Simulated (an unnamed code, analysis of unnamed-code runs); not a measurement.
# monolayer YCl3 with V_Y-V_Cl, part 2 of 3

We look for the structure, spin, formation energy and gap states of neutral V_Y-V_Cl in monolayer YCl3. Model: a cell of 32 host atoms with 1 Y and 1 Cl taken out.

unnamed code; plane-wave PAW DFT, PBE; supercells relaxed in a periodic cell with vacuum, the primitive cell and the final single points with the Coulomb interaction cut along the normal.

So far. Step 4 (Band edges against the vacuum level): The band edges were searched for over the zone, on the density of this mesh. The valence top lies 8.39 eV and the conduction bottom 3.27 eV below the vacuum level: a gap of 5.12 eV.

## (5) Relaxing the neutral defect

Level of this step: plane-wave PAW DFT, PBE, fully periodic cell with vacuum; relaxation of a defect in a monolayer at fixed charge, a uniform background where charged (unnamed code).

Atoms start from random displacements, so no symmetry is imposed. The relaxation runs in a plain periodic cell, 17 Å high against 33 Å with the cut-off, with 14 Å between the perfect sheet and its image; that is cheaper, but a defect with a dipole feels the field of its images there. Several total moments are run in turn (0 without spin polarisation, the others held), because an open shell can settle in more than one spin state.

Input file q0.relax_smeared/input.yaml:

```yaml
crystal:
  lattice:
    - [13.958513, -0.01678415, 0.0]
    - [-6.95366987, 12.10317488, 0.0]
    - [0.0, 0.0, 17.0]
  atoms:
    - { symbol: "Y", position: [0.35231612, 0.01906088, 0.5] }
    - { symbol: "Y", position: [0.01906088, 0.35231612, 0.5] }
    - { symbol: Cl, position: [-0.00202832, -0.00202832, 0.58817051] }
    - { symbol: Cl, position: [0.18576722, 0.37329844, 0.58812621] }
    - { symbol: Cl, position: [0.37340532, 0.37340532, 0.41182949] }
    - { symbol: Cl, position: [-0.00192144, 0.18560978, 0.41187379] }
    - { symbol: Cl, position: [0.18560978, -0.00192144, 0.41187379] }
    - { symbol: "Y", position: [0.35231612, 0.51906088, 0.5] }
    - { symbol: "Y", position: [0.01906088, 0.85231612, 0.5] }
    - { symbol: Cl, position: [-0.00202832, 0.49797168, 0.58817051] }
    - { symbol: Cl, position: [0.18576722, 0.87329844, 0.58812621] }
    - { symbol: Cl, position: [0.37329844, 0.68576722, 0.58812621] }
    - { symbol: Cl, position: [0.37340532, 0.87340532, 0.41182949] }
    - { symbol: Cl, position: [-0.00192144, 0.68560978, 0.41187379] }
    - { symbol: Cl, position: [0.18560978, 0.49807856, 0.41187379] }
    - { symbol: "Y", position: [0.85231612, 0.01906088, 0.5] }
    - { symbol: Cl, position: [0.49797168, -0.00202832, 0.58817051] }
    - { symbol: Cl, position: [0.68576722, 0.37329844, 0.58812621] }
    - { symbol: Cl, position: [0.87329844, 0.18576722, 0.58812621] }
    - { symbol: Cl, position: [0.87340532, 0.37340532, 0.41182949] }
    - { symbol: Cl, position: [0.49807856, 0.18560978, 0.41187379] }
    - { symbol: Cl, position: [0.68560978, -0.00192144, 0.41187379] }
    - { symbol: "Y", position: [0.85231612, 0.51906088, 0.5] }
    - { symbol: "Y", position: [0.51906088, 0.85231612, 0.5] }
    - { symbol: Cl, position: [0.49797168, 0.49797168, 0.58817051] }
    - { symbol: Cl, position: [0.68576722, 0.87329844, 0.58812621] }
    - { symbol: Cl, position: [0.87329844, 0.68576722, 0.58812621] }
    - { symbol: Cl, position: [0.87340532, 0.87340532, 0.41182949] }
    - { symbol: Cl, position: [0.49807856, 0.68560978, 0.41187379] }
    - { symbol: Cl, position: [0.68560978, 0.49807856, 0.41187379] }
basis:
  ecutwfc: 420
  xc_grid: 2
hamiltonian:
  xc: pbe
kpoints:
  mp_grid: { grid: [1, 1, 1] }
scf:
  occupations: { method: fermi_dirac, width: 0.01 }
  max_iter: 60
output:
  forces: true
relax:
  f_tol: 0.02
  max_steps: 80
  random_displacement: { amplitude: 0.08, seed: 9183 }
```

Launch:

```bash
$ dft run input.yaml --threads 4 --pin off --max-ram 9420MiB --backend cpu --events-out ev --progress --plain --runs-dir out
```

Numbers of over 12 decimals in the logs are rounded to 6 here.

The program printed:

```text
[...]
Crystal: 30 atoms, lattice volume = 2870.035 Å³
Basis set: ecut = 420 eV, 56199 PW (Γ), exchange–correlation on 192×192×240 points (8 copies of the dense FFT grid, shifted against one another)
Bands: 149, of which v1, the nominal top of the filled ones, is band 119 counted from 1 (118 counted from 0)
Symmetry: 1 space group operations
k-points: 1
[...]
SCF iter   1: F=—  HF=-51830.375821 eV  |F-HF|=—  |Δ(HF+E_count)|=         —  Δρ=7.62e-3  dr2=4.71e0  ethr=1.77e-3  ⟨swp⟩=6.0  Hψ=549  notcnv=0  defer=20
[...]
SCF iter  29: F=-51829.752552 eV  HF=-51829.752552 eV  |F-HF|=4.15e-7  |Δ(HF+E_count)|=   5.37e-7  Δρ=5.16e-6  dr2=1.89e-6  ethr=4.20e-9  ⟨swp⟩=2.0  Hψ=346  notcnv=0
SCF 1 converged in 29 iterations: F = -51829.752552 eV  dr2 = 1.89e-6
[...]
relax step   1: F+E_penalty+E_count = -51829.75255155 eV  Δ(F+E_penalty+E_count) = +0.000e0 eV  max|allowed force component| = 1.450e0 eV/Å  Δτ_max = 0.0000 Å  (29 SCF iters, dr2 threshold 1.00e-5 eV, accepted)
[...]
relax step   2: F+E_penalty+E_count = -51830.44620656 eV  Δ(F+E_penalty+E_count) = -6.937e-1 eV  max|allowed force component| = 5.786e-1 eV/Å  Δτ_max = 0.1922 Å  (24 SCF iters, dr2 threshold 1.00e-4 eV, accepted)
relax step   3: F+E_penalty+E_count = -51830.68030353 eV  Δ(F+E_penalty+E_count) = -2.341e-1 eV  max|allowed force component| = 3.726e-1 eV/Å  Δτ_max = 0.1953 Å  (21 SCF iters, dr2 threshold 2.09e-5 eV, accepted)
relax step   4: F+E_penalty+E_count = -51830.84670152 eV  Δ(F+E_penalty+E_count) = -1.664e-1 eV  max|allowed force component| = 3.815e-1 eV/Å  Δτ_max = 0.1954 Å  (23 SCF iters, dr2 threshold 2.21e-5 eV, accepted)
relax step   5: F+E_penalty+E_count = -51830.91064179 eV  Δ(F+E_penalty+E_count) = -6.394e-2 eV  max|allowed force component| = 4.528e-1 eV/Å  Δτ_max = 0.1945 Å  (19 SCF iters, dr2 threshold 6.04e-5 eV, accepted)
relax step   6: F+E_penalty+E_count = -51830.98291882 eV  Δ(F+E_penalty+E_count) = -7.228e-2 eV  max|allowed force component| = 3.782e-1 eV/Å  Δτ_max = 0.1247 Å  (13 SCF iters, dr2 threshold 1.00e-4 eV, accepted)
relax step   7: F+E_penalty+E_count = -51831.09679976 eV  Δ(F+E_penalty+E_count) = -1.139e-1 eV  max|allowed force component| = 6.041e-1 eV/Å  Δτ_max = 0.1951 Å  (17 SCF iters, dr2 threshold 9.98e-5 eV, accepted)
relax step   8: F+E_penalty+E_count = -51831.22601862 eV  Δ(F+E_penalty+E_count) = -1.292e-1 eV  max|allowed force component| = 6.051e-1 eV/Å  Δτ_max = 0.1952 Å  (14 SCF iters, dr2 threshold 1.00e-4 eV, accepted)
relax step   9: F+E_penalty+E_count = -51831.22875214 eV  Δ(F+E_penalty+E_count) = -2.734e-3 eV  max|allowed force component| = 1.691e0 eV/Å  Δτ_max = 0.1951 Å  (5 SCF iters, dr2 threshold 1.00e-4 eV, accepted)
relax step  10: F+E_penalty+E_count = -51831.33349762 eV  Δ(F+E_penalty+E_count) = -1.047e-1 eV  max|allowed force component| = 3.133e-1 eV/Å  Δτ_max = 0.1338 Å  (5 SCF iters, dr2 threshold 1.00e-4 eV, accepted)
relax step  11: F+E_penalty+E_count = -51831.35110652 eV  Δ(F+E_penalty+E_count) = -1.761e-2 eV  max|allowed force component| = 1.044e0 eV/Å  Δτ_max = 0.2000 Å  (6 SCF iters, dr2 threshold 6.13e-6 eV, accepted)
relax step  12: F+E_penalty+E_count = -51831.45007678 eV  Δ(F+E_penalty+E_count) = -9.897e-2 eV  max|allowed force component| = 3.761e-1 eV/Å  Δτ_max = 0.2000 Å  (5 SCF iters, dr2 threshold 6.82e-5 eV, accepted)
relax step  13: F+E_penalty+E_count = -51831.52432720 eV  Δ(F+E_penalty+E_count) = -7.425e-2 eV  max|allowed force component| = 2.483e-1 eV/Å  Δτ_max = 0.1953 Å  (6 SCF iters, dr2 threshold 1.83e-5 eV, accepted)
relax step  14: F+E_penalty+E_count = -51831.58986407 eV  Δ(F+E_penalty+E_count) = -6.554e-2 eV  max|allowed force component| = 3.098e-1 eV/Å  Δτ_max = 0.1947 Å  (6 SCF iters, dr2 threshold 8.00e-6 eV, accepted)
relax step  15: F+E_penalty+E_count = -51831.64849215 eV  Δ(F+E_penalty+E_count) = -5.863e-2 eV  max|allowed force component| = 2.100e-1 eV/Å  Δτ_max = 0.1949 Å  (6 SCF iters, dr2 threshold 4.18e-5 eV, accepted)
relax step  16: F+E_penalty+E_count = -51831.70456335 eV  Δ(F+E_penalty+E_count) = -5.607e-2 eV  max|allowed force component| = 1.172e-1 eV/Å  Δτ_max = 0.2000 Å  (6 SCF iters, dr2 threshold 2.03e-5 eV, accepted)
relax step  17: F+E_penalty+E_count = -51831.72565161 eV  Δ(F+E_penalty+E_count) = -2.109e-2 eV  max|allowed force component| = 1.037e-1 eV/Å  Δτ_max = 0.1959 Å  (7 SCF iters, dr2 threshold 4.28e-6 eV, accepted)
relax step  18: F+E_penalty+E_count = -51831.73260425 eV  Δ(F+E_penalty+E_count) = -6.953e-3 eV  max|allowed force component| = 4.904e-2 eV/Å  Δτ_max = 0.0848 Å  (6 SCF iters, dr2 threshold 3.35e-6 eV, accepted)
relax step  19: F+E_penalty+E_count = -51831.73473683 eV  Δ(F+E_penalty+E_count) = -2.133e-3 eV  max|allowed force component| = 4.336e-2 eV/Å  Δτ_max = 0.0435 Å  (7 SCF iters, dr2 threshold 5.38e-7 eV, accepted)
relax step  20: F+E_penalty+E_count = -51831.72720921 eV  Δ(F+E_penalty+E_count) = +7.528e-3 eV  max|allowed force component| = 1.920e-1 eV/Å  Δτ_max = 0.1833 Å  (7 SCF iters, dr2 threshold 4.20e-7 eV, rejected (line search))
relax step  21: F+E_penalty+E_count = -51831.73859237 eV  Δ(F+E_penalty+E_count) = -3.856e-3 eV  max|allowed force component| = 2.421e-2 eV/Å  Δτ_max = 0.0893 Å  (7 SCF iters, accepted)
relax step  22: F+E_penalty+E_count = -51831.73943414 eV  Δ(F+E_penalty+E_count) = -8.418e-4 eV  max|allowed force component| = 4.082e-2 eV/Å  Δτ_max = 0.0411 Å  (7 SCF iters, accepted)
relax step  23: F+E_penalty+E_count = -51831.74065312 eV  Δ(F+E_penalty+E_count) = -1.219e-3 eV  max|allowed force component| = 2.438e-2 eV/Å  Δτ_max = 0.0256 Å  (6 SCF iters, dr2 threshold 5.20e-7 eV, accepted)
relax step  24: F+E_penalty+E_count = -51831.74198986 eV  Δ(F+E_penalty+E_count) = -1.337e-3 eV  max|allowed force component| = 1.155e-2 eV/Å  Δτ_max = 0.0576 Å  (7 SCF iters, accepted)
relax step  25: F+E_penalty+E_count = -51831.74234073 eV  Δ(F+E_penalty+E_count) = -3.509e-4 eV  max|allowed force component| = 1.907e-2 eV/Å  Δτ_max = 0.0421 Å  (7 SCF iters, accepted)
relax step  26: F+E_penalty+E_count = -51831.74264066 eV  Δ(F+E_penalty+E_count) = -2.999e-4 eV  max|allowed force component| = 1.601e-2 eV/Å  Δτ_max = 0.0232 Å  (6 SCF iters, accepted)
relax step  27: F+E_penalty+E_count = -51831.74010570 eV  Δ(F+E_penalty+E_count) = +2.535e-3 eV  max|allowed force component| = 3.434e-2 eV/Å  Δτ_max = 0.0332 Å  (7 SCF iters, rejected (line search))
[...]
relax step  28: F+E_penalty+E_count = -51831.74286651 eV  Δ(F+E_penalty+E_count) = -2.259e-4 eV  max|allowed force component| = 1.095e-2 eV/Å  Δτ_max = 0.0075 Å  (7 SCF iters, accepted)
SCF converged after 7 iterations
Free energy (F): -51831.742867 eV
[...]
Internal energy: -51831.742867 eV  (E = F + TS)
E sigma→0 (E₀):  -51831.742867 eV
Fermi energy:    -3.371271 eV
[...]
--- Forces (eV/Å), atoms counted from 1 ---
  atom   1  Y      0.00335204    -0.00435906    -0.00442652
  atom   2  Y     -0.00068211     0.00337933     0.00219427
  atom   3  Cl    -0.00017562    -0.00058686    -0.00077464
  atom   4  Cl     0.00056863    -0.00094264     0.00124998
  atom   5  Cl    -0.00304759    -0.01094609    -0.00312867
  atom   6  Cl     0.00004580    -0.00110804     0.00010809
  atom   7  Cl     0.00187012     0.00117691     0.00027442
  atom   8  Y     -0.00185323    -0.00264988     0.00142615
  atom   9  Y      0.00166820     0.00001539     0.00051191
  atom  10  Cl    -0.00001523    -0.00109904     0.00010364
  atom  11  Cl    -0.00157281    -0.00109617    -0.00065017
  atom  12  Cl    -0.00055827     0.00087720    -0.00007974
  atom  13  Cl    -0.00533826     0.00289940    -0.00034737
  atom  14  Cl    -0.00088696    -0.00122605     0.00115869
  atom  15  Cl     0.00202764     0.00219875    -0.00061454
  atom  16  Y     -0.00001286     0.00229879     0.00071795
  atom  17  Cl     0.00131079     0.00049396     0.00034868
  atom  18  Cl    -0.00061158     0.00113816     0.00121954
  atom  19  Cl     0.00023289    -0.00051910     0.00096552
  atom  20  Cl     0.00150459     0.00006240     0.00236271
  atom  21  Cl    -0.00127876     0.00646208    -0.00027146
  atom  22  Cl    -0.00034847     0.00031922    -0.00122177
  atom  23  Y     -0.00348548    -0.00223287    -0.00215842
  atom  24  Y      0.00349788    -0.00266229     0.00309909
  atom  25  Cl     0.00021015     0.00582446    -0.00007942
  atom  26  Cl     0.00022678     0.00020032     0.00013424
  atom  27  Cl     0.00000606    -0.00066894    -0.00001887
  atom  28  Cl     0.00004447    -0.00075283    -0.00108177
  atom  29  Cl     0.00068453     0.00377897    -0.00189316
  atom  30  Cl     0.00260379    -0.00029249     0.00092060
  max |Σ_I F_I| component: 4.89e-5 eV/Å
--- Relaxed structure (28 steps of the walk, 26 accepted, 0 SCFs on fresh bases) ---
  F+E_penalty+E_count = -51831.74286651 eV   max|allowed force component| = 1.095e-2 eV/Å
  atoms:
    - { symbol: Y, position: [0.334221, 0.015517, 0.479216] }
    - { symbol: Y, position: [0.018209, 0.346399, 0.494375] }
    - { symbol: Cl, position: [-0.013700, -0.016442, 0.583865] }
    - { symbol: Cl, position: [0.189210, 0.373150, 0.589991] }
    - { symbol: Cl, position: [0.455620, 0.384440, 0.532442] }
    - { symbol: Cl, position: [0.000358, 0.174019, 0.409464] }
    - { symbol: Cl, position: [0.163176, -0.024635, 0.394418] }
    - { symbol: Y, position: [0.351874, 0.526923, 0.509917] }
    - { symbol: Y, position: [0.001814, 0.831263, 0.493618] }
    - { symbol: Cl, position: [0.014391, 0.500565, 0.574411] }
    - { symbol: Cl, position: [0.189172, 0.899127, 0.583116] }
    - { symbol: Cl, position: [0.359674, 0.695524, 0.579326] }
    - { symbol: Cl, position: [0.376742, 0.887389, 0.391593] }
    - { symbol: Cl, position: [0.013695, 0.678668, 0.417236] }
    - { symbol: Cl, position: [0.200429, 0.472215, 0.403518] }
    - { symbol: Y, position: [0.849182, 0.012820, 0.495329] }
    - { symbol: Cl, position: [0.488961, 0.011327, 0.567326] }
    - { symbol: Cl, position: [0.700772, 0.352308, 0.584430] }
    - { symbol: Cl, position: [0.875104, 0.181035, 0.583149] }
    - { symbol: Cl, position: [0.880498, 0.364550, 0.401726] }
    - { symbol: Cl, position: [0.408043, 0.224386, 0.447849] }
    - { symbol: Cl, position: [0.684599, -0.004687, 0.401991] }
    - { symbol: Y, position: [0.834614, 0.497753, 0.493861] }
    - { symbol: Y, position: [0.515477, 0.860973, 0.488556] }
    - { symbol: Cl, position: [0.507755, 0.529939, 0.607616] }
    - { symbol: Cl, position: [0.671389, 0.878340, 0.583926] }
    - { symbol: Cl, position: [0.871359, 0.673216, 0.587554] }
    - { symbol: Cl, position: [0.856494, 0.856957, 0.410126] }
    - { symbol: Cl, position: [0.495085, 0.681891, 0.414578] }
    - { symbol: Cl, position: [0.707220, 0.516781, 0.401162] }
```

Elapsed: 4.3 min, on 4 threads of Arm Neoverse V2, shared host; peak memory 2 GiB; 17 min of CPU time.

In the next tables energies count from the displaced start, and moves from the positions in the input.

Relaxation path (22 of 28):

| step | energy less that of the first step (eV) | largest force component (eV/Å) |
| --- | --- | --- |
| 1 | 0.0000 | 1.4496 |
| 2 | -0.6937 | 0.5786 |
| 4 | -1.0942 | 0.3815 |
| 5 | -1.1581 | 0.4528 |
| 6 | -1.2304 | 0.3782 |
| 7 | -1.3442 | 0.6041 |
| 9 | -1.4762 | 1.6913 |
| 10 | -1.5809 | 0.3133 |
| 11 | -1.5986 | 1.0444 |
| 13 | -1.7718 | 0.2483 |
| 14 | -1.8373 | 0.3098 |
| 15 | -1.8959 | 0.2100 |
| 16 | -1.9520 | 0.1172 |
| 18 | -1.9801 | 0.0490 |
| 19 | -1.9822 | 0.0434 |
| 20 | -1.9747 | 0.1920 |
| 22 | -1.9869 | 0.0408 |
| 23 | -1.9881 | 0.0244 |
| 24 | -1.9894 | 0.0115 |
| 25 | -1.9898 | 0.0191 |
| 27 | -1.9876 | 0.0343 |
| 28 | -1.9903 | 0.0109 |

Relaxation steps 20, 27 were tried and not accepted.

The atoms that moved most (Å, from the sites as typed, ahead of the random displacement, the mean shift of all atoms taken out):

| atom | dx | dy | dz | length |
| --- | --- | --- | --- | --- |
| Cl5 | 1.088 | 0.141 | 2.054 | 2.329 |
| Cl21 | -1.509 | 0.480 | 0.615 | 1.699 |
| Cl15 | 0.404 | -0.304 | -0.139 | 0.524 |
| Cl25 | -0.068 | 0.396 | 0.334 | 0.522 |
| Cl18 | 0.373 | -0.245 | -0.059 | 0.450 |
| Cl17 | -0.201 | 0.171 | -0.351 | 0.439 |
| Cl7 | -0.138 | -0.266 | -0.293 | 0.419 |
| Y1 | -0.211 | -0.034 | -0.350 | 0.410 |

The relaxed structure:

```xyz
30
Lattice="13.9585 -0.0168 0.0000 -6.9537 12.1032 0.0000 0.0000 0.0000 17.0000" Properties=species:S:1:pos:R:3
Y     4.5573    0.1822    8.1467
Y    -2.1546    4.1922    8.4044
Cl   -0.0769   -0.1988    9.9257
Cl    0.0463    4.5131   10.0298
Cl    3.6865    4.6453    9.0515
Cl   -1.2051    2.1062    6.9609
Cl    2.4490   -0.3009    6.7051
Y     1.2476    6.3715    8.6686
Y    -5.7550   10.0609    8.3915
Cl   -3.2799    6.0582    9.7650
Cl   -3.6117   10.8791    9.9130
Cl    0.1841    8.4120    9.8485
Cl   -0.9119   10.7339    6.6571
Cl   -4.5281    8.2138    7.0930
Cl   -0.4859    5.7119    6.8598
Y    11.7642    0.1409    8.4206
Cl    6.7464    0.1289    9.6445
Cl    7.3319    4.2523    9.9353
Cl   10.9563    2.1764    9.9135
Cl    9.7555    4.3974    6.8293
Cl    4.1354    2.7089    7.6134
Cl    9.5886   -0.0682    6.8339
Y     8.1888    6.0104    8.3956
Y     1.2084   10.4118    8.3055
Cl    3.4025    6.4054   10.3295
Cl    3.2639   10.6194    9.9267
Cl    7.4815    8.1334    9.9884
Cl    5.9964   10.3575    6.9721
Cl    2.1690    8.2447    7.0478
Cl    6.2782    6.2428    6.8197
```

Neighbours of the ideal centre at the end:

| atom | distance (Å) |
| --- | --- |
| Cl5 | 1.506 |
| Cl21 | 1.718 |
| Cl18 | 3.248 |
| Y1 | 3.294 |
| Cl25 | 3.433 |
| Cl17 | 4.008 |
| Cl30 | 4.285 |
| Y8 | 4.385 |

Among the atoms that came to bonding distance: Cl21–Cl5 2.45 Å (from 3.80); Cl25–Cl5 2.19 Å (from 3.47).

All neutral relaxations:

| moment (μB) | filling | outcome | structures computed | largest displacement from the input (Å) | added thickness (Å) | time |
| --- | --- | --- | --- | --- | --- | --- |
| 0 | fixed | not converged | - | - | - | 35 s |
| 0 | smeared | converged | 28 | 2.33 | 0.67 | 4.3 min |
| 2 | smeared | converged | 21 | 1.41 | 1.04 | 5.8 min |

With the common shift of the atoms taken out, the largest displacement is 2.33 Å, and the sheet with its defect is 0.67 Å thicker than the perfect one.

(Continued in part 3 of 3.)

[Logs are printed without paths, hosts, clocks, repeated set-up lines and the standing remarks that a program may print on its own settings, such as how far it seeks lower states.]

[Hosts, paths, dates, database ids (printed as entryN), source tags and the programs' standing remarks are cut or masked in the printed files.]

[Maps of the electrostatic potential energy from the unnamed code leave out the sawtooth potential of an applied field or a dipole correction, so their vacuum need not be flat.]
